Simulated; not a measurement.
# Calculated records

## How CaSe (Fm-3m) expands on warming

The structure is cubic, space group Fm-3m (No. 225). The conventional cell has a = 5.935 Å, b = 5.935 Å, c = 5.935 Å, α = 90.00°, β = 90.00°, γ = 90.00°. Ca has 6 Se at 2.97 Å nearest. Se has 6 Ca at 2.97 Å nearest. Farther neighbours and most contacts between anions are not listed.

| Property | Result |
| --- | --- |
| method | DFT r2SCAN, scalar-relativistic, plane waves, PAW |
| program | unnamed code |
| settings of one run | cutoff 580 eV, 8×8×8 k-mesh, fixed occupations, search for lower states off, highest temperature 800 K, menu sort level, 4×4×4 q-mesh, PAW set soft 2 |
| cost | 4 runs, 1.6 h in all on 4 threads of Arm Neoverse V1, shared host (the runs of this entry) |
| notes | The database entry behind the starting cell differs from later determinations by our own check (0.1 to 0.3 % short, probably kX units). The program’s warnings: thermal expansion settings. |
| settings of these figures | r2SCAN, 580 eV, k 8×8×8, q 4×4×4 |
| volume expansion coefficient at 298 K | 45.74 1e-6/K |
| C_P at 298 K | 24.30 J/mol-atom/K |
| entropy at 298 K | 35.28 J/mol-atom/K |
| isothermal bulk modulus at 298 K | 48.64 GPa |
| Grüneisen parameter at 298 K | 1.491 |
| volume at 298 K | 26.51 Å³/atom |
| principal linear expansion coefficients at 298 K | 15.25, 15.25, 15.25 1e-6/K |

Near room temperature CaSe expands by 45.7 × 10⁻⁶/K in volume by r2SCAN, with C_P = 24.3 J/(mol K) per mole of atoms and B_T = 48.6 GPa. C_P at room temperature is 97 % of the classical 3R an atom.

[Hosts, paths, dates, database ids (printed as entryN), source tags and the programs' standing remarks are cut or masked in the printed files.]

[A step with changed settings may run another functional than the one named; its input shows which.]
